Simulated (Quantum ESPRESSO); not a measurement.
# Angle-resolved view of monolayer BaBiClO2, part 8 of 12

Aim: the bands that angle-resolved photoemission would see on monolayer BaBiClO2, and the vacuum level.

Quantum ESPRESSO 7.5; DFT, PBEsol, plane waves, norm-conserving PseudoDojo pseudopotentials, scalar-relativistic (the session's first sound run).

So far. Step 2 (The crystal that the slab is cut from): The run ends at a pressure of -3.40 GPa, with forces up to 0.38 eV/Å.

## 9. With spin–orbit coupling: planar potential

Level of this step: DFT, PBEsol, plane waves, norm-conserving PseudoDojo pseudopotentials, with spin-orbit coupling (Quantum ESPRESSO).

pp.x writes the bare plus Hartree potential and average.x takes its planar mean, whose flat part in the vacuum is the vacuum level.

The input, pp.in:

```
&inputpp
  prefix = 'pes'
  outdir = './tmp'
  filplot = 'v.dat'
  plot_num = 11
/
```

The input, average.in:

```
1
v.dat
1.0
400
3
3.779
```

On the command line:

```
> OMP_NUM_THREADS=1 pp.x -in pp.in > pp.out
> OMP_NUM_THREADS=1 average.x < average.in > average.out
```

Output:

```text
[banner, memory and clock lines left out]
Program POST-PROC v.7.5 starts

          URL

     ./tmp/pes.save/

     IMPORTANT: XC functional enforced from input :
     Exchange-correlation= PBESOL
                           (   1   4  10   8   0   0   0)
     Any further DFT definition will be discarded
     Please, verify this is what you really want

     G-vector sticks info

     Adding external electric field

     Computed dipole along edir(3) :
        Dipole               -0.4055 Ry au,         -1.0307 Debye
        Dipole field         -0.0023 Ry au,

        Potential amp.        0.1633 Ry
        Total length         34.9319 bohr

     Calling punch_plot, plot_num =  11

     Adding external electric field

     Computed dipole along edir(3) :
        Dipole               -0.4055 Ry au,         -1.0307 Debye
        Dipole field         -0.0023 Ry au,

        Potential amp.        0.1633 Ry
        Total length         34.9319 bohr

     Writing data to file  v.dat
     Message from routine chdens:
     namelist plot not found or invalid, exiting
```

Run time: 2.3 s. Hardware: 1 MPI rank of Arm Neoverse V1, shared host.

Numbers from this step:

```
ionisation potential, upper face                                    : 6.502 eV
upper vacuum level less the lowest empty level (Kohn–Sham affinity) : 5.368 eV
ionisation potential, lower face                                    : 4.188 eV
```

From the valence-band maximum. Table of planar mean, electrostatic potential by z:

```
z (Å)  planar mean, electrostatic potential (eV)
  0.0                                       5.35
  0.5                                       4.19
  1.0                                       4.19
  1.5                                       4.19
  2.0                                       4.19
  2.5                                       4.19
  3.0                                       4.19
  3.5                                       4.19
  4.0                                       4.19
  4.5                                       4.18
  5.0                                       4.16
  5.5                                       4.08
  6.0                                       3.79
  6.5                                       2.67
  7.0                                      -1.38
  7.5                                      -6.79
  8.0                                      -7.15
  8.5                                      -6.95
  9.0                                      0.582
  9.5                                      -1.37
 10.0                                      -9.65
 10.5                                      -9.60
 11.0                                      -6.09
 11.5                                      -5.20
 12.0                                       2.63
 12.5                                       5.72
 13.0                                       6.35
 13.5                                       6.47
 14.0                                       6.50
 14.5                                       6.50
 15.0                                       6.50
 15.5                                       6.50
 16.0                                       6.50
 16.5                                       6.50
 17.0                                       6.50
 17.5                                       6.50
 18.0                                       6.50
 18.5                                       6.50
 19.0                                       6.11
```

## 10. With spin–orbit coupling

The bands are solved at chosen points on the fixed potential.

The input, bands.in:

```
&control
  calculation = 'bands'
  prefix = 'pes'
  outdir = './tmp'
  pseudo_dir = './pp'
  verbosity = 'high'
  tefield = .true.
  dipfield = .true.
/
&system
  ibrav = 0
  nat = 5
  ntyp = 4
  ecutwfc = 84.0
  ecutrho = 336.0
  occupations = 'smearing'
  nbnd = 60
  smearing = 'fd'
  degauss = 0.00147
  noncolin = .true.
  lspinorb = .true.
  edir = 3
  emaxpos = 0.98
  eopreg = 0.04
  eamp = 0.0
/
&electrons
  conv_thr = 5e-09
  mixing_beta = 0.3
  electron_maxstep = 120
  mixing_mode = 'local-TF'
  diago_full_acc = .true.
/
ATOMIC_SPECIES
Cl 35.4500 Cl.upf
Ba 137.3270 Ba.upf
O 15.9990 O.upf
Bi 208.9804 Bi.upf
CELL_PARAMETERS angstrom
 4.096523760 0.000000000 0.000000000
 0.000000000 4.096523760 0.000000000
 0.000000000 0.000000000 19.255402680
ATOMIC_POSITIONS crystal
Cl -0.000000010 -0.000000020 0.591042410
Ba 0.500000000 0.500000000 0.530421640
O 0.500000000 0.000000010 0.441551590
O 0.000000010 0.500000010 0.441551600
Bi 0.000000000 0.000000000 0.398331830
K_POINTS crystal
61
 0.50000000 0.50000000 0.00000000 1
 0.47500000 0.47500000 0.00000000 1
 0.45000000 0.45000000 0.00000000 1
 0.42500000 0.42500000 0.00000000 1
 0.40000000 0.40000000 0.00000000 1
 0.37500000 0.37500000 0.00000000 1
 ! [... 53 more points ...]
 0.50000000 0.47500000 0.00000000 1
 0.50000000 0.50000000 0.00000000 1
```

On the command line:

```
> OMP_NUM_THREADS=1 mpirun -n 8 pw.x -nk 8 -in bands.in > bands.out
```

Output:

```text
[banner, memory and clock lines left out]
Program PWSCF v.7.5 starts

          URL

     Presently no symmetry can be used with electric field

     Atomic positions and unit cell read from directory:
     ./tmp/pes.save/

     G-vector sticks info

     bravais-lattice index     =            0
     lattice parameter (alat)  =       7.7413  a.u.
     unit-cell volume          =    2180.6209 (a.u.)^3
     number of atoms/cell      =            5
     number of atomic types    =            4
     number of electrons       =        44.00
     number of Kohn-Sham states=           60
     kinetic-energy cutoff     =      84.0000  Ry
     charge density cutoff     =     336.0000  Ry
     Exchange-correlation= PBESOL
                           (   1   4  10   8   0   0   0)
     Non magnetic calculation with spin-orbit

     celldm(1)=   7.741308  celldm(2)=   0.000000  celldm(3)=   0.000000
     celldm(4)=   0.000000  celldm(5)=   0.000000  celldm(6)=   0.000000

     crystal axes: (cart. coord. in units of alat)
               a(1) = (   1.000000   0.000000   0.000000 )
               a(2) = (   0.000000   1.000000   0.000000 )
               a(3) = (   0.000000   0.000000   4.700425 )

     reciprocal axes: (cart. coord. in units 2 pi/alat)
               b(1) = (  1.000000  0.000000  0.000000 )
               b(2) = (  0.000000  1.000000  0.000000 )
               b(3) = (  0.000000  0.000000  0.212747 )

     PseudoPot. # 1 for Cl read from file:
     ./pp/Cl.upf
     Pseudo is Norm-conserving + core correction, Zval =  7.0
     Generated using ONCVPSP code by D. R. Hamann
     Using radial grid of 1028 points, 10 beta functions with:
                l(1) =   0
                l(2) =   0
                l(3) =   1
                l(4) =   1
                l(5) =   1
                l(6) =   1
                l(7) =   2
                l(8) =   2
                l(9) =   2
               l(10) =   2

     PseudoPot. # 2 for Ba read from file:
     ./pp/Ba.upf
     Pseudo is Norm-conserving + core correction, Zval = 10.0
     Generated using ONCVPSP code by D. R. Hamann
     Using radial grid of 1936 points, 10 beta functions with:
                l(1) =   0
                l(2) =   0
                l(3) =   1
                l(4) =   1
                l(5) =   1
                l(6) =   1
[...]
PseudoPot. # 3 for O  read from file:
     ./pp/O.upf
     Pseudo is Norm-conserving + core correction, Zval =  6.0
     Generated using ONCVPSP code by D. R. Hamann
     Using radial grid of  936 points,  8 beta functions with:
[...]
PseudoPot. # 4 for Bi read from file:
     ./pp/Bi.upf
     Pseudo is Norm-conserving + core correction, Zval = 15.0
     Generated using ONCVPSP code by D. R. Hamann
     Using radial grid of 1562 points, 10 beta functions with:
[...]
l(3) =   1
                l(4) =   1
                l(5) =   1
                l(6) =   1
                l(7) =   2
                l(8) =   2
                l(9) =   2
               l(10) =   2

     atomic species   valence    mass     pseudopotential
     Cl                7.00    35.45000     Cl( 1.00)
     Ba               10.00   137.32700     Ba( 1.00)
     O                 6.00    15.99900     O ( 1.00)
     Bi               15.00   208.98040     Bi( 1.00)

     No symmetry found

                                    s                        frac. trans.

      isym =  1     identity

 cryst.   s( 1) = (     1          0          0      )
                  (     0          1          0      )
                  (     0          0          1      )

 cart.    s( 1) = (  1.0000000  0.0000000  0.0000000 )
                  (  0.0000000  1.0000000  0.0000000 )
                  (  0.0000000  0.0000000  1.0000000 )

   Cartesian axes

     site n.     atom                  positions (alat units)
         1        Cl     tau(   1) = (  -0.0000000  -0.0000000   2.7781505  )
         2        Ba     tau(   2) = (   0.5000000   0.5000000   2.4932071  )
         3        O      tau(   3) = (   0.5000000   0.0000000   2.0754801  )
         4        O      tau(   4) = (   0.0000000   0.5000000   2.0754802  )
         5        Bi     tau(   5) = (   0.0000000   0.0000000   1.8723289  )

   Crystallographic axes

     site n.     atom                  positions (cryst. coord.)
         1        Cl     tau(   1) = ( -0.0000000 -0.0000000  0.5910424  )
         2        Ba     tau(   2) = (  0.5000000  0.5000000  0.5304216  )
         3        O      tau(   3) = (  0.5000000  0.0000000  0.4415516  )
         4        O      tau(   4) = (  0.0000000  0.5000000  0.4415516  )
         5        Bi     tau(   5) = (  0.0000000  0.0000000  0.3983318  )

     number of k points=    61  Fermi-Dirac smearing, width (Ry)=  0.0015
                       cart. coord. in units 2pi/alat
        k(    1) = (   0.5000000   0.5000000   0.0000000), wk =   0.0163934
        k(    2) = (   0.4750000   0.4750000   0.0000000), wk =   0.0163934
        k(    3) = (   0.4500000   0.4500000   0.0000000), wk =   0.0163934
        k(    4) = (   0.4250000   0.4250000   0.0000000), wk =   0.0163934
        k(    5) = (   0.4000000   0.4000000   0.0000000), wk =   0.0163934
        k(    6) = (   0.3750000   0.3750000   0.0000000), wk =   0.0163934
        k(    7) = (   0.3500000   0.3500000   0.0000000), wk =   0.0163934
        k(    8) = (   0.3250000   0.3250000   0.0000000), wk =   0.0163934
        k(    9) = (   0.3000000   0.3000000   0.0000000), wk =   0.0163934
        k(   10) = (   0.2750000   0.2750000   0.0000000), wk =   0.0163934
        k(   11) = (   0.2500000   0.2500000   0.0000000), wk =   0.0163934
        k(   12) = (   0.2250000   0.2250000   0.0000000), wk =   0.0163934
        k(   13) = (   0.2000000   0.2000000   0.0000000), wk =   0.0163934
        k(   14) = (   0.1750000   0.1750000   0.0000000), wk =   0.0163934
        k(   15) = (   0.1500000   0.1500000   0.0000000), wk =   0.0163934
        k(   16) = (   0.1250000   0.1250000   0.0000000), wk =   0.0163934
[...]
cryst. coord.
[...]
k(   54) = (   0.5000000   0.3250000   0.0000000), wk =   0.0163934
        k(   55) = (   0.5000000   0.3500000   0.0000000), wk =   0.0163934
        k(   56) = (   0.5000000   0.3750000   0.0000000), wk =   0.0163934
        k(   57) = (   0.5000000   0.4000000   0.0000000), wk =   0.0163934
        k(   58) = (   0.5000000   0.4250000   0.0000000), wk =   0.0163934
        k(   59) = (   0.5000000   0.4500000   0.0000000), wk =   0.0163934
        k(   60) = (   0.5000000   0.4750000   0.0000000), wk =   0.0163934
        k(   61) = (   0.5000000   0.5000000   0.0000000), wk =   0.0163934

     Dense  grid:   226865 G-vectors     FFT dimensions: (  45,  45, 216)

     Dynamical RAM for                 wfc:      51.91 MB

     Dynamical RAM for     wfc (w. buffer):      51.91 MB

     Dynamical RAM for           str. fact:      13.85 MB

     Dynamical RAM for           local pot:       0.00 MB

     Dynamical RAM for          nlocal pot:      64.89 MB

     Dynamical RAM for                qrad:      15.42 MB

     Dynamical RAM for          rho,v,vnew:      81.59 MB

     Dynamical RAM for           G-vectors:      14.71 MB

     Dynamical RAM for          h,s,v(r/c):       0.66 MB

     Dynamical RAM for          <psi|beta>:       0.27 MB

     Dynamical RAM for                 psi:     103.82 MB

     Dynamical RAM for                hpsi:     103.82 MB

     Dynamical RAM for      wfcinit/wfcrot:      77.95 MB

     The potential is recalculated from file :
     ./tmp/pes.save/charge-density

     Adding external electric field

     Computed dipole along edir(3) :
        Elec. dipole         -0.2671 Ry au,         -0.6789 Debye
        Ion. dipole          -0.2694 Ry au,         -0.6848 Debye
        Dipole               -0.4055 Ry au,         -1.0307 Debye
        Dipole field         -0.0023 Ry au,

        Potential amp.        0.1633 Ry
        Total length         34.9319 bohr

     Starting wfcs are   52 randomized atomic wfcs +    8 random wfcs

     Band Structure Calculation
     Davidson diagonalization with overlap

     Computing kpt #:     1  of     8 on this pool

     Computing kpt #:     2  of     8 on this pool

     Computing kpt #:     3  of     8 on this pool

     Computing kpt #:     4  of     8 on this pool

     Computing kpt #:     5  of     8 on this pool

     Computing kpt #:     6  of     8 on this pool

     Computing kpt #:     7  of     8 on this pool
     c_bands:  1 eigenvalues not converged

     Computing kpt #:     8  of     8 on this pool

     ethr =  1.14E-11,  avg # of iterations = 73.0

     End of band structure calculation

          k = 0.5000 0.5000 0.0000 ( 28280 PWs)   bands (ev):

   -26.0657 -26.0657 -24.7233 -24.7233 -24.6048 -24.6048 -21.7915 -21.7915
   -21.7616 -21.7616 -21.5954 -21.5954 -17.5560 -17.5560 -17.4752 -17.4752
   -14.5749 -14.5749 -12.9080 -12.9080 -11.7402 -11.7402 -11.1283 -11.1283
   -10.9777 -10.9777  -3.8600  -3.8600  -3.4338  -3.4338  -3.4059  -3.4059
    -3.3376  -3.3376  -2.9020  -2.9020  -2.8482  -2.8482  -2.4276  -2.4276
    -2.2037  -2.2037  -1.2975  -1.2975   2.1876   2.1876   3.1999   3.1999
     4.3487   4.3487   5.5567   5.5567   5.6365   5.6365   5.9822   5.9822
     6.5983   6.5983   6.7028   6.7028

          k = 0.4750 0.4750 0.0000 ( 28300 PWs)   bands (ev):

   -26.0666 -26.0665 -24.7249 -24.7217 -24.6075 -24.6026 -21.7997 -21.7855
   -21.7645 -21.7567 -21.5972 -21.5953 -17.5592 -17.5574 -17.4804 -17.4724
   -14.5791 -14.5790 -12.9235 -12.8844 -11.7256 -11.7193 -11.1251 -11.1241
   -10.9946 -10.9481  -4.0072  -3.7507  -3.5793  -3.4483  -3.3810  -3.3727
    -3.2971  -3.2345  -2.9278  -2.8976  -2.8752  -2.8469  -2.4373  -2.3872
    -2.2163  -2.2112  -1.3061  -1.3047   2.1136   2.2649   3.1990   3.2042
     4.3093   4.3236   5.5293   5.5456   5.6429   5.6538   5.9463   5.9732
     6.5482   6.6573   6.7080   6.7149

          k = 0.4500 0.4500 0.0000 ( 28314 PWs)   bands (ev):

   -26.0689 -26.0687 -24.7263 -24.7200 -24.6108 -24.6011 -21.8087 -21.7846
   -21.7626 -21.7511 -21.6006 -21.5966 -17.5761 -17.5676 -17.4832 -17.4624
[...]
6.4909   6.6601   6.7150   6.7313

          k = 0.4250 0.4250 0.0000 ( 28336 PWs)   bands (ev):

[...]
6.3676   6.4304   6.7350   6.7478

          k = 0.4000 0.4000 0.0000 ( 28314 PWs)   bands (ev):

[...]
6.2263   6.2545   6.7288   6.7700

          k = 0.3750 0.3750 0.0000 ( 28314 PWs)   bands (ev):

[...]
6.2423   6.2757   6.6913   6.7032

          k = 0.3500 0.3500 0.0000 ( 28332 PWs)   bands (ev):

[...]
6.2951   6.4021   6.5595   6.6614

          k = 0.3250 0.3250 0.0000 ( 28326 PWs)   bands (ev):

[...]
6.2853   6.4184   6.4255   6.4598

          k = 0.3000 0.3000 0.0000 ( 28306 PWs)   bands (ev):

[...]
6.1087   6.1545   6.2123   6.3274

          k = 0.2750 0.2750 0.0000 ( 28286 PWs)   bands (ev):

[...]
5.8454   5.8568   5.9825   6.1167

          k = 0.2500 0.2500 0.0000 ( 28300 PWs)   bands (ev):

[...]
5.5716   5.5885   5.7988   5.9135

          k = 0.2250 0.2250 0.0000 ( 28324 PWs)   bands (ev):

[...]
5.4569   5.4894   5.6408   5.7314

          k = 0.2000 0.2000 0.0000 ( 28342 PWs)   bands (ev):

[...]
5.3521   5.3859   5.5084   5.5762

          k = 0.1750 0.1750 0.0000 ( 28358 PWs)   bands (ev):

[...]
5.2590   5.2827   5.4070   5.4545

          k = 0.1500 0.1500 0.0000 ( 28350 PWs)   bands (ev):

[...]
5.1916   5.1923   5.3429   5.3723

          k = 0.1250 0.1250 0.0000 ( 28352 PWs)   bands (ev):

[...]
5.1521   5.1605   5.3157   5.3300

[...]
k = 0.5000 0.3250 0.0000 ( 28342 PWs)   bands (ev):

[...]
6.1355   6.2572   6.6481   6.6583

          k = 0.5000 0.3500 0.0000 ( 28330 PWs)   bands (ev):

[...]
6.2637   6.3970   6.6384   6.6420

          k = 0.5000 0.3750 0.0000 ( 28320 PWs)   bands (ev):

[...]
6.3860   6.5442   6.6232   6.6317

          k = 0.5000 0.4000 0.0000 ( 28344 PWs)   bands (ev):

[...]
6.4788   6.6253   6.6407   6.7066

          k = 0.5000 0.4250 0.0000 ( 28336 PWs)   bands (ev):

[...]
6.5215   6.6372   6.6837   6.8067

          k = 0.5000 0.4500 0.0000 ( 28284 PWs)   bands (ev):

[...]
6.5410   6.6468   6.7012   6.7604

          k = 0.5000 0.4750 0.0000 ( 28280 PWs)   bands (ev):

[...]
4.3288   4.3367   5.5426   5.5529   5.6412   5.6415   5.9614   5.9801
     6.5628   6.6371   6.7022   6.7155

          k = 0.5000 0.5000 0.0000 ( 28280 PWs)   bands (ev):

   -26.0657 -26.0657 -24.7233 -24.7233 -24.6048 -24.6048 -21.7915 -21.7915
   -21.7616 -21.7616 -21.5954 -21.5954 -17.5560 -17.5560 -17.4752 -17.4752
   -14.5749 -14.5749 -12.9080 -12.9080 -11.7402 -11.7402 -11.1283 -11.1283
   -10.9777 -10.9777  -3.8600  -3.8600  -3.4338  -3.4338  -3.4059  -3.4059
    -3.3376  -3.3376  -2.9020  -2.9020  -2.8482  -2.8482  -2.4276  -2.4276
    -2.2037  -2.2037  -1.2975  -1.2975   2.1876   2.1876   3.1999   3.1999
     4.3487   4.3487   5.5567   5.5567   5.6365   5.6365   5.9822   5.9822
     6.5983   6.5983   6.7028   6.7028

     XML data file, pseudopotentials, collected wavefunctions

                                        0.00s GPU  (     693 calls)
```

The job ended after 12 min (8 MPI ranks).

This step gave:

| Quantity | Value |
| --- | --- |
| gap on the path | 1.135 eV |
| least direct gap on the path | 1.503 eV |
| valence top on path | -1.00e-4 eV |

Electronic bands along the path, in eV, zero at the valence-band maximum; v1 is the highest filled band, c1 the lowest empty one:

```
  point     v4     v3     v2     v1    c1    c2
      M  -0.91  -0.91   0.00   0.00  3.48  3.48
halfway  -0.43  -0.42  -0.35  -0.33  2.14  3.27
      Γ  -0.56  -0.56  -0.52  -0.52  1.20  1.20
halfway  -0.84  -0.82  -0.23  -0.18  1.73  2.41
      X  -0.83  -0.83  -0.21  -0.21  3.24  3.24
halfway  -0.69  -0.56  -0.40  -0.39  3.17  3.65
      M  -0.91  -0.91   0.00   0.00  3.48  3.48
```

The path shows an indirect gap of 1.13 eV (valence top at M, conduction bottom between M and Γ). The least direct gap is 1.50 eV.

(Part 8 of 12 ends here.)

[Logs are printed without paths, hosts, clocks, repeated set-up lines and the standing remarks that a program may print on its own settings, such as how far it seeks lower states.]

[Hosts, paths, dates, database ids (printed as entryN), source tags and the programs' standing remarks are cut or masked in the printed files.]

[Maps of the electrostatic potential energy from the unnamed code leave out the sawtooth potential of an applied field or a dipole correction, so their vacuum need not be flat; work functions include it.]
